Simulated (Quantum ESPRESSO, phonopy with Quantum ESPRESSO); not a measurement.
# Be2C (Fm-3m): a volume series of phonon spectra, part 7 of 10

Aim: how the vibrations of Be2C shift with volume, and the expansion that follows.

Experimental results on record:
- heat capacity C_P per formula unit 43.3 J/mol/K near room temperature (given in “High-Throughput Prediction of Finite-Temperature Properties using the Quasi-Harmonic Approximation”, 2016, arXiv:1603.06924)

Quantum ESPRESSO 7.5; DFT LDA, scalar-relativistic, plane waves, GBRV ultrasoft pseudopotentials.

So far, highest frequency (cm⁻¹): step 8 (phonons, V/V0 1) 986.

The database entry behind the starting cell differs from later determinations by our own check (0.1 to 0.3 % short, probably kX units), so it need not match the best structure at ambient conditions.

## (12) Phonons, V/V0 1.015

This step: DFT LDA, scalar-relativistic, plane waves, GBRV ultrasoft pseudopotentials (phonopy with Quantum ESPRESSO 4.10.0 / 7.5).

Wall time 18 min (8 threads of Arm Neoverse V1, shared host); 2 h of CPU time.

Phonopy, LO-TO term from ph.x's tensors. The phonon branches at the labelled points (cm⁻¹):

```
    point  branch 1  branch 2  branch 3  branch 4  branch 5  branch 6  branch 7  branch 8  branch 9
        Γ         0         0         0       658       658       711       711       711       950
  halfway       294       294       535       594       637       637       736       736       965
        X       416       416       428       653       653       714       714       816       961
  halfway       413       427       454       640       674       715       717       805       943
        U       420       456       503       604       704       721       730       774       897
jump to K       420       456       503       604       704       721       730       774       897
  halfway       319       370       515       610       631       698       716       733       912
        Γ         0         0         0       658       658       711       711       711       950
  halfway       293       293       441       651       651       690       690       718       927
        L       440       440       622       622       622       671       671       814       816
  halfway       445       462       543       618       650       673       758       799       833
        W       386       468       581       581       648       741       741       828       848
  halfway       395       454       470       651       663       694       750       794       925
        X       416       416       428       653       653       714       714       816       961
```

The phonon branches as a text plot (rows in cm⁻¹):

```
    952 |****************          *********                  ***
    911 |                **     ***         ***              *
    871 |                  *****               **          **
    830 |            **                          ***********   **
    790 |          **  **** **                       ***    ***
    749 |  *******        **  ***              **    ******* **
    709 |**       *****************************     *   *  ******
    668 |****      ******   **   ***********************    *****
    628 |  ********    ***    *******        ****************
    587 |     **          * ****               *  ***   ****
    547 |     ****         *                 **      ****  *
    506 |                *****  *                           *
    466 |         *    ****                         ***********
    425 |    *     ************* **         *   ****  ***      **
    385 |         *           ***              *         ******
    344 |       **                         * **
    304 |  ** **                *****       *
    263 |                        **
    223 |    *                           ***
    182 |                          **
    142 | ***                        *   **
    101 | *                          *  *
     61 |                               *
     20 |*                            **
         Γ           X  U|K            Γ         L        W     X
```

No mode is imaginary beyond numerical noise along the path. The highest zone-centre mode (no LO–TO term) moved by -1.7 % for a volume change of +1.5 %.

The time given is that of the 2 pw.x runs on displaced cells behind this step.

## (13) Ground state at this cell, V/V0 0.985

A tight ground state at this cell gives the energy of this member; its pressure is the stress at this cutoff, which can carry an offset from the finite basis.

This step: DFT LDA, scalar-relativistic, plane waves, GBRV ultrasoft pseudopotentials (Quantum ESPRESSO 7.5).

System of this step: Be2C. The structure is cubic, space group Fm-3m (No. 225). Conventional cell: a = 4.248 Å, b = 4.248 Å, c = 4.248 Å, α = 90.00°, β = 90.00°, γ = 90.00°. Nearest to Be lie 4 C at 1.84 Å. Nearest to C lie 8 Be at 1.84 Å. Farther neighbours are not listed.

scf.in reads:

```
&CONTROL
  calculation = 'scf'
  prefix      = 'x'
  outdir      = './tmp'
  pseudo_dir  = './pseudo'
  tprnfor     = .true.
  tstress     = .true.
/
&SYSTEM
  ibrav       = 0
  nat         = 3
  ntyp        = 2
  ecutwfc     = 45.0
  ecutrho     = 270.0
  occupations = 'fixed'
  nbnd        = 8
/
&ELECTRONS
  conv_thr         = 1.0d-12
  mixing_beta      = 0.7
  electron_maxstep = 100
/
ATOMIC_SPECIES
 Be      9.0122  Be.upf
 C      12.0110  C.upf
CELL_PARAMETERS angstrom
     0.000000000    2.123959540    2.123959540
     2.123959540    0.000000000    2.123959540
     2.123959540    2.123959540    0.000000000
ATOMIC_POSITIONS crystal
 Be     0.250000000   0.250000000   0.250000000
 Be     0.750000000   0.750000000   0.750000000
 C      0.000000000   0.000000000   0.000000000
K_POINTS automatic
 6 6 6 0 0 0
```

On the command line:

```
$ OMP_NUM_THREADS=1 mpirun -n 8 pw.x -nk 8 -in scf.in > scf.out
```

The log of the run:

```text
[banner, memory and clock lines left out]
Program PWSCF v.7.5

     Message from routine setup:
     using ibrav=0 with symmetry is DISCOURAGED, use correct ibrav instead

     G-vector sticks info

     bravais-lattice index     =            0
     lattice parameter (alat)  =       5.6762  a.u.
     unit-cell volume          =     129.3199 (a.u.)^3
     number of atoms/cell      =            3
     number of atomic types    =            2
     number of electrons       =        12.00
[...]
atom    3 type  2   force =     0.00000000   -0.00000000   -0.00000000

     Total force =     0.000000     Total SCF correction =     0.000000

     Computing stress (Cartesian axis) and pressure

          total   stress  (Ry/bohr**3)                   (kbar)     P=       33.00
   0.00022431   0.00000000   0.00000000           33.00        0.00        0.00
   0.00000000   0.00022431   0.00000000            0.00       33.00        0.00
   0.00000000   0.00000000   0.00022431            0.00        0.00       33.00

     XML data file, charge density, pseudopotentials, collected wavefunctions
[key lines of the parts left out:]
!    total energy              =     -67.58248961 Ry
convergence has been achieved in  12 iterations
```

Elapsed: 1.2 s, on 8 MPI ranks.

The run ends at a pressure of 3.30 GPa.

## (14) Zone-centre response

In a polar crystal the Born charges and ε∞ give the long-range dipole term that a finite supercell misses. They are those of this k-mesh and were not tested on a denser one; where the gap is small they converge slowly, and the LO modes with them.

ph.in reads:

```
phonons
&INPUTPH
  prefix = 'x'
  outdir = './tmp'
  fildyn = 'x.dyn'
  tr2_ph = 1.0d-18
  epsil  = .true.
/
0.000000000 0.000000000 0.000000000
```

scf.in is that of step 13.

On the command line:

```
$ OMP_NUM_THREADS=1 mpirun -n 8 ph.x -nk 8 -in ph.in > ph.out
```

The log of the run:

```text
[banner, memory and clock lines left out]
Program PHONON v.7.5

     ./tmp/x.save/

     IMPORTANT: XC functional enforced from input :
     Exchange-correlation= PZ
                           (   1   1   0   0   0   0   0)
     Any further DFT definition will be discarded
     Please, verify this is what you really want

     G-vector sticks info

     Reading collected, re-writing distributed wavefunctions in ./tmp/

     Number and degeneracy of irreps per q-point
       N         xq(1)         xq(2)         xq(3)   N irreps
[...]
freq (    1) =      -0.936035 [THz] =     -31.222750 [cm-1]
     freq (    2) =      -0.936035 [THz] =     -31.222750 [cm-1]
     freq (    3) =      -0.936035 [THz] =     -31.222750 [cm-1]
[...]
freq (    8) =      22.053297 [THz] =     735.618803 [cm-1]
     freq (    9) =      22.053297 [THz] =     735.618803 [cm-1]
 **************************************************************************

     Mode symmetry, O_h (m-3m)  point group:

     freq (   1-   3) =        -31.2  [cm-1]   --> T_1u G_15  G_4- I
     freq (   4-   6) =        689.7  [cm-1]   --> T_1u G_15  G_4- I
     freq (   7-   9) =        735.6  [cm-1]   --> T_2g G_25' G_5+ R
```

The job ended after 11 s (8 MPI ranks; 84 s of CPU time).

ε∞:

```
7.12 0.00 0.00
0.00 7.12 0.00
0.00 0.00 7.12
```

The Born charges sum to zero within 0.057 e; the rest is removed before use. Acoustic frequencies in this log differ from zero by the error of the sum rule, which ph.x does not impose.

## (15) A displaced supercell

One atom (for the harmonic constants) or a pair of atoms (for the cubic ones) is moved by a few hundredths of an ångström; the forces on all atoms give a column of force constants. The threshold is tight because the forces are small.

System of this step: Be2C. The cell holds 81 atoms: 54 Be and 27 C. Its edges and angles: a = 9.011 Å, b = 9.011 Å, c = 9.011 Å, α = 60.0°, β = 60.0°, γ = 60.0°. It derives from Be2C, repeated 3×3×3.

disp-00001.in reads:

```
&CONTROL
  calculation = 'scf'
  prefix      = 'x'
  outdir      = './tmp'
  pseudo_dir  = './pseudo'
  tprnfor     = .true.
  disk_io     = 'none'
/
&SYSTEM
  ibrav       = 0
  nat         = 81
  ntyp        = 2
  ecutwfc     = 45.0
  ecutrho     = 270.0
  occupations = 'fixed'
  nbnd        = 164
/
&ELECTRONS
  conv_thr         = 1.0d-11
  mixing_beta      = 0.7
  electron_maxstep = 100
/
ATOMIC_SPECIES
 Be      9.0122  Be.upf
 C      12.0110  C.upf
CELL_PARAMETERS angstrom
     0.000000000    6.371878619    6.371878619
     6.371878619    0.000000000    6.371878619
     6.371878619    6.371878619    0.000000000
ATOMIC_POSITIONS crystal
 Be     0.085552794   0.083333333   0.083333333
 Be     0.416666667   0.083333333   0.083333333
 Be     0.750000000   0.083333333   0.083333333
 Be     0.083333333   0.416666667   0.083333333
 Be     0.416666667   0.416666667   0.083333333
 Be     0.750000000   0.416666667   0.083333333
 Be     0.083333333   0.750000000   0.083333333
 Be     0.416666667   0.750000000   0.083333333
 Be     0.750000000   0.750000000   0.083333333
 Be     0.083333333   0.083333333   0.416666667
 Be     0.416666667   0.083333333   0.416666667
 Be     0.750000000   0.083333333   0.416666667
 Be     0.083333333   0.416666667   0.416666667
 Be     0.416666667   0.416666667   0.416666667
 Be     0.750000000   0.416666667   0.416666667
 Be     0.083333333   0.750000000   0.416666667
 Be     0.416666667   0.750000000   0.416666667
 Be     0.750000000   0.750000000   0.416666667
 Be     0.083333333   0.083333333   0.750000000
 Be     0.416666667   0.083333333   0.750000000
 Be     0.750000000   0.083333333   0.750000000
 Be     0.083333333   0.416666667   0.750000000
 Be     0.416666667   0.416666667   0.750000000
 Be     0.750000000   0.416666667   0.750000000
 Be     0.083333333   0.750000000   0.750000000
 Be     0.416666667   0.750000000   0.750000000
 Be     0.750000000   0.750000000   0.750000000
 Be     0.250000000   0.250000000   0.250000000
 Be     0.583333333   0.250000000   0.250000000
 Be     0.916666667   0.250000000   0.250000000
 Be     0.250000000   0.583333333   0.250000000
 Be     0.583333333   0.583333333   0.250000000
 Be     0.916666667   0.583333333   0.250000000
 Be     0.250000000   0.916666667   0.250000000
 Be     0.583333333   0.916666667   0.250000000
 Be     0.916666667   0.916666667   0.250000000
 Be     0.250000000   0.250000000   0.583333333
 Be     0.583333333   0.250000000   0.583333333
 Be     0.916666667   0.250000000   0.583333333
 Be     0.250000000   0.583333333   0.583333333
 Be     0.583333333   0.583333333   0.583333333
 Be     0.916666667   0.583333333   0.583333333
 Be     0.250000000   0.916666667   0.583333333
 Be     0.583333333   0.916666667   0.583333333
 Be     0.916666667   0.916666667   0.583333333
 Be     0.250000000   0.250000000   0.916666667
 Be     0.583333333   0.250000000   0.916666667
 Be     0.916666667   0.250000000   0.916666667
 Be     0.250000000   0.583333333   0.916666667
 Be     0.583333333   0.583333333   0.916666667
 Be     0.916666667   0.583333333   0.916666667
 Be     0.250000000   0.916666667   0.916666667
 Be     0.583333333   0.916666667   0.916666667
 Be     0.916666667   0.916666667   0.916666667
 C      0.000000000   0.000000000   0.000000000
 C      0.333333333   0.000000000   0.000000000
 C      0.666666667   0.000000000   0.000000000
 C      0.000000000   0.333333333   0.000000000
 C      0.333333333   0.333333333   0.000000000
 C      0.666666667   0.333333333   0.000000000
 C      0.000000000   0.666666667   0.000000000
 C      0.333333333   0.666666667   0.000000000
 C      0.666666667   0.666666667   0.000000000
 C      0.000000000   0.000000000   0.333333333
 C      0.333333333   0.000000000   0.333333333
 C      0.666666667   0.000000000   0.333333333
 C      0.000000000   0.333333333   0.333333333
 C      0.333333333   0.333333333   0.333333333
 C      0.666666667   0.333333333   0.333333333
 C      0.000000000   0.666666667   0.333333333
 C      0.333333333   0.666666667   0.333333333
 C      0.666666667   0.666666667   0.333333333
 C      0.000000000   0.000000000   0.666666667
 C      0.333333333   0.000000000   0.666666667
 C      0.666666667   0.000000000   0.666666667
 C      0.000000000   0.333333333   0.666666667
 C      0.333333333   0.333333333   0.666666667
 C      0.666666667   0.333333333   0.666666667
 C      0.000000000   0.666666667   0.666666667
 C      0.333333333   0.666666667   0.666666667
 C      0.666666667   0.666666667   0.666666667
K_POINTS automatic
 3 3 3 0 0 0
```

On the command line:

```
$ OMP_NUM_THREADS=1 mpirun -n 4 pw.x -nk 4 -in disp-00001.in > disp-00001.out
```

The log of the run:

```text
[banner, memory and clock lines left out]
Program PWSCF v.7.5

     Message from routine setup:
     using ibrav=0 with symmetry is DISCOURAGED, use correct ibrav instead

     G-vector sticks info

     bravais-lattice index     =            0
     lattice parameter (alat)  =      17.0287  a.u.
     unit-cell volume          =    3491.6369 (a.u.)^3
     number of atoms/cell      =           81
     number of atomic types    =            2
     number of electrons       =       324.00
[...]
atom    1 type  1   force =     0.00020819   -0.00790464   -0.00790464
     atom    2 type  1   force =     0.00012470    0.00053148    0.00053148
     atom    3 type  1   force =    -0.00012518    0.00052578    0.00052578
[...]
atom   80 type  2   force =    -0.00005749    0.00000078    0.00000078
     atom   81 type  2   force =     0.00005756    0.00000023    0.00000023

     Total force =     0.012612     Total SCF correction =     0.000001
     Message from routine punch:
     Nothing written, as per user request (disk_io='none')
[key lines of the parts left out:]
!    total energy              =   -1824.73760878 Ry
convergence has been achieved in  16 iterations
```

It took 17 min on 4 MPI ranks.

## (16) Lattice dynamics at this volume, V/V0 0.985

This step: DFT LDA, scalar-relativistic, plane waves, GBRV ultrasoft pseudopotentials (phonopy with Quantum ESPRESSO 4.10.0 / 7.5).

Wall time 17 min (8 threads).

No mode is imaginary beyond numerical noise along the path. The highest zone-centre mode (no LO–TO term) moved by +1.8 % for a volume change of -1.5 %.

The time given is that of the 2 pw.x runs on displaced cells behind this step.

## (17) Ground state at this cell, V/V0 1.03

A tight ground state at this cell gives the energy of this member; its pressure is the stress at this cutoff, which can carry an offset from the finite basis.

This step: DFT LDA, scalar-relativistic, plane waves, GBRV ultrasoft pseudopotentials (Quantum ESPRESSO 7.5).

System of this step: Be2C. The structure is cubic, space group Fm-3m (No. 225). The conventional cell has a = 4.312 Å, b = 4.312 Å, c = 4.312 Å, α = 90.00°, β = 90.00°, γ = 90.00°. Be has 4 C at 1.87 Å nearest. Nearest to C lie 8 Be at 1.87 Å. Farther neighbours are not listed.

Edit scf.in of step 14 so:

```diff
@@ -26,5 +26,5 @@
 CELL_PARAMETERS angstrom
-     0.000000000    2.123959540    2.123959540
-     2.123959540    0.000000000    2.123959540
-     2.123959540    2.123959540    0.000000000
+     0.000000000    2.155823677    2.155823677
+     2.155823677    0.000000000    2.155823677
+     2.155823677    2.155823677    0.000000000
 ATOMIC_POSITIONS crystal
```

On the command line:

```
$ OMP_NUM_THREADS=1 mpirun -n 8 pw.x -nk 8 -in scf.in > scf.out
```

The log of the run:

```text
[banner, memory and clock lines left out]
Program PWSCF v.7.5

     Message from routine setup:
     using ibrav=0 with symmetry is DISCOURAGED, use correct ibrav instead

     G-vector sticks info

     bravais-lattice index     =            0
     lattice parameter (alat)  =       5.7614  a.u.
     unit-cell volume          =     135.2279 (a.u.)^3
     number of atoms/cell      =            3
     number of atomic types    =            2
     number of electrons       =        12.00
[...]
atom    3 type  2   force =    -0.00000000    0.00000000    0.00000000

     Total force =     0.000000     Total SCF correction =     0.000000

     Computing stress (Cartesian axis) and pressure

          total   stress  (Ry/bohr**3)                   (kbar)     P=      -61.34
  -0.00041701   0.00000000  -0.00000000          -61.34        0.00       -0.00
   0.00000000  -0.00041701  -0.00000000            0.00      -61.34       -0.00
  -0.00000000  -0.00000000  -0.00041701           -0.00       -0.00      -61.34

     XML data file, charge density, pseudopotentials, collected wavefunctions
[key lines of the parts left out:]
!    total energy              =     -67.58195457 Ry
convergence has been achieved in  13 iterations
```

The job ended after 1.2 s (8 MPI ranks; 9.4 s of CPU time).

The run ends at a pressure of -6.13 GPa.

## (18) Zone-centre response

In a polar crystal the Born charges and ε∞ give the long-range dipole term that a finite supercell misses. They are those of this k-mesh and were not tested on a denser one; where the gap is small they converge slowly, and the LO modes with them.

ph.in is that of step 14.

scf.in is that of step 17.

On the command line:

```
$ OMP_NUM_THREADS=1 mpirun -n 8 ph.x -nk 8 -in ph.in > ph.out
```

The log of the run:

```text
[banner, memory and clock lines left out]
Program PHONON v.7.5

     ./tmp/x.save/

     IMPORTANT: XC functional enforced from input :
     Exchange-correlation= PZ
                           (   1   1   0   0   0   0   0)
     Any further DFT definition will be discarded
     Please, verify this is what you really want

     G-vector sticks info

     Reading collected, re-writing distributed wavefunctions in ./tmp/

     Number and degeneracy of irreps per q-point
       N         xq(1)         xq(2)         xq(3)   N irreps
[...]
freq (    1) =      -0.504704 [THz] =     -16.835097 [cm-1]
     freq (    2) =      -0.504704 [THz] =     -16.835097 [cm-1]
     freq (    3) =      -0.504704 [THz] =     -16.835097 [cm-1]
[...]
freq (    8) =      20.932363 [THz] =     698.228465 [cm-1]
     freq (    9) =      20.932363 [THz] =     698.228465 [cm-1]
 **************************************************************************

     Mode symmetry, O_h (m-3m)  point group:

     freq (   1-   3) =        -16.8  [cm-1]   --> T_1u G_15  G_4- I
     freq (   4-   6) =        637.3  [cm-1]   --> T_1u G_15  G_4- I
     freq (   7-   9) =        698.2  [cm-1]   --> T_2g G_25' G_5+ R
```

The job ended after 12 s (8 MPI ranks).

The Born charges sum to zero within 0.062 e; the rest is removed before use. Acoustic frequencies in this log differ from zero by the error of the sum rule, which ph.x does not impose.

## (19) Forces on a displaced cell

One atom (for the harmonic constants) or a pair of atoms (for the cubic ones) is moved by a few hundredths of an ångström; the forces on all atoms give a column of force constants. The threshold is tight because the forces are small.

System of this step: Be2C. The cell holds 81 atoms: 54 Be and 27 C. Cell: a = 9.146 Å, b = 9.146 Å, c = 9.146 Å, α = 60.0°, β = 60.0°, γ = 60.0°. It derives from Be2C, repeated 3×3×3.

Edit disp-00001.in of step 15 so:

```diff
@@ -26,7 +26,7 @@
 CELL_PARAMETERS angstrom
-     0.000000000    6.371878619    6.371878619
-     6.371878619    0.000000000    6.371878619
-     6.371878619    6.371878619    0.000000000
+     0.000000000    6.467471032    6.467471032
+     6.467471032    0.000000000    6.467471032
+     6.467471032    6.467471032    0.000000000
 ATOMIC_POSITIONS crystal
- Be     0.085552794   0.083333333   0.083333333
+ Be     0.085519990   0.083333333   0.083333333
  Be     0.416666667   0.083333333   0.083333333
```

On the command line:

```
$ OMP_NUM_THREADS=1 mpirun -n 4 pw.x -nk 4 -in disp-00001.in > disp-00001.out
```

The log of the run:

```text
[banner, memory and clock lines left out]
Program PWSCF v.7.5

     Message from routine setup:
     using ibrav=0 with symmetry is DISCOURAGED, use correct ibrav instead

     G-vector sticks info

     bravais-lattice index     =            0
     lattice parameter (alat)  =      17.2842  a.u.
     unit-cell volume          =    3651.1533 (a.u.)^3
     number of atoms/cell      =           81
     number of atomic types    =            2
     number of electrons       =       324.00
[...]
atom    1 type  1   force =     0.00017918   -0.00708833   -0.00708833
     atom    2 type  1   force =     0.00012708    0.00051237    0.00051237
     atom    3 type  1   force =    -0.00012774    0.00050652    0.00050652
[...]
atom   80 type  2   force =    -0.00005605    0.00000106    0.00000106
     atom   81 type  2   force =     0.00005613    0.00000051    0.00000051

     Total force =     0.011365     Total SCF correction =     0.000002
     Message from routine punch:
     Nothing written, as per user request (disk_io='none')
[key lines of the parts left out:]
!    total energy              =   -1824.72329411 Ry
convergence has been achieved in  16 iterations
```

Wall time 17 min (4 MPI ranks).

[end of part 7 of 10]

[Logs are printed without paths, hosts, clocks, repeated set-up lines and the standing remarks that a program may print on its own settings, such as how far it seeks lower states.]

[Hosts, paths, dates, database ids (printed as entryN), source tags and the programs' standing remarks are cut or masked in the printed files.]

[A step with changed settings may run another functional than the one named; its input shows which.]

[Of the runs on displaced cells, only some may be shown.]
